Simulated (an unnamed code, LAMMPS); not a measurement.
# Settings and their price: amorphous polyacrylonitrile (as short chains C14N4H18) at 360 K (108 atoms)

Density of this cell: 1.09 g/cm³. The cell holds 108 atoms: 42 C, 12 N and 54 H. Cell: a = 10.346 Å, b = 10.346 Å, c = 10.346 Å, α = 90.0°, β = 90.0°, γ = 90.0°. 3 polyacrylonitrile chains of 4 units with methyl end groups placed at random, at 1.09 g/cm³; overlaps pushed apart, then 20 ps at 800 K with MMFF94 bonds, angles, torsions, charges and radii (Halgren, J. Comput. Chem. 17, 490 (1996)) in harmonic and 12-6 forms. Snapshot after 30 ps at 360 K and fixed volume.

Geometry: as in the input.

Reference run: Kohn-Sham DFT, PBE+D4, PAW (set soft_2), plane waves (unnamed code), cutoff 420 eV, Γ point, fermi-dirac smearing of 0.025 eV.

```
r.m.s. force component                           : 0.9715 eV/Å
pressure                                         : 1.227 GPa
gap (highest filled to lowest empty level) : 5.701 eV
SCF cycles                                       : 10
time                                             : 11 s on 4 threads of Arm Neoverse V2, shared host
```

Q: Estimate how much each variant changes the results, and its time and memory.
- functional revPBE+D4
- functional PBE0+D4
- support functions high
- norm-conserving potentials (1240 eV)

Each row is set against the plane-wave reference (Kohn-Sham DFT, PBE+D4, PAW (set soft_2), plane waves; r.m.s. force component 0.971 eV/Å). Energies are set beside the reference only for runs with its functional, potentials and electron count. Times are for 4 threads of Arm Neoverse V2, shared host. The reference's time includes ELF and grids, which some other runs skip.

```tsv
run	Δ force, r.m.s. (meV/Å)	share of r.m.s. force (%)	Δ energy (meV/atom)	Δ pressure (GPa)	Δ gap (eV)	cycles	time	host memory (GiB)
reference	-	-	-	-	-	10	11 s	1.1
functional revPBE+D4	66.8	6.88	-	0.207	0.112	10	11 s	1.1
functional PBE0+D4	428	44.1	-	-2.68	2.26	19	1.8 min	2.4
support functions high	6.47	0.666	-3.71	-0.0356	-2.0e-4	19	4.2 min	5.0
norm-conserving potentials (1240 eV)	10.4	1.07	-	-0.0685	-0.004	13	46 s	3.9
```

Among the changes of functional, dispersion, potentials or spin set against this reference, functional PBE0+D4 moves the forces most, by 428 meV/Å r.m.s. (44 %). The setting support functions high changes forces by 6.5 meV/Å r.m.s. At 108 atoms the run with support functions high takes roughly 22 times the time of plane waves (whose run also made extra analyses, so the like-for-like ratio is larger), in 19 SCF cycles against 10. Differences between support functions and plane waves include what basis error the plane-wave run still has. The gap changes by +2.26 eV with PBE0 (besides, the parameters of the dispersion term change with the functional). 

[Logs are printed without paths, hosts, clocks, repeated set-up lines and the standing remarks that a program may print on its own settings, such as how far it seeks lower states.]

[Hosts, paths, dates, database ids (printed as entryN), source tags and the programs' standing remarks are cut or masked in the printed files.]

[The MMFF94 radii named for the starting cell were scaled by 0.96; in molecules described by MMFF94, hydrogen bound to N, O or S took a small fixed 12-6 site in their place.]
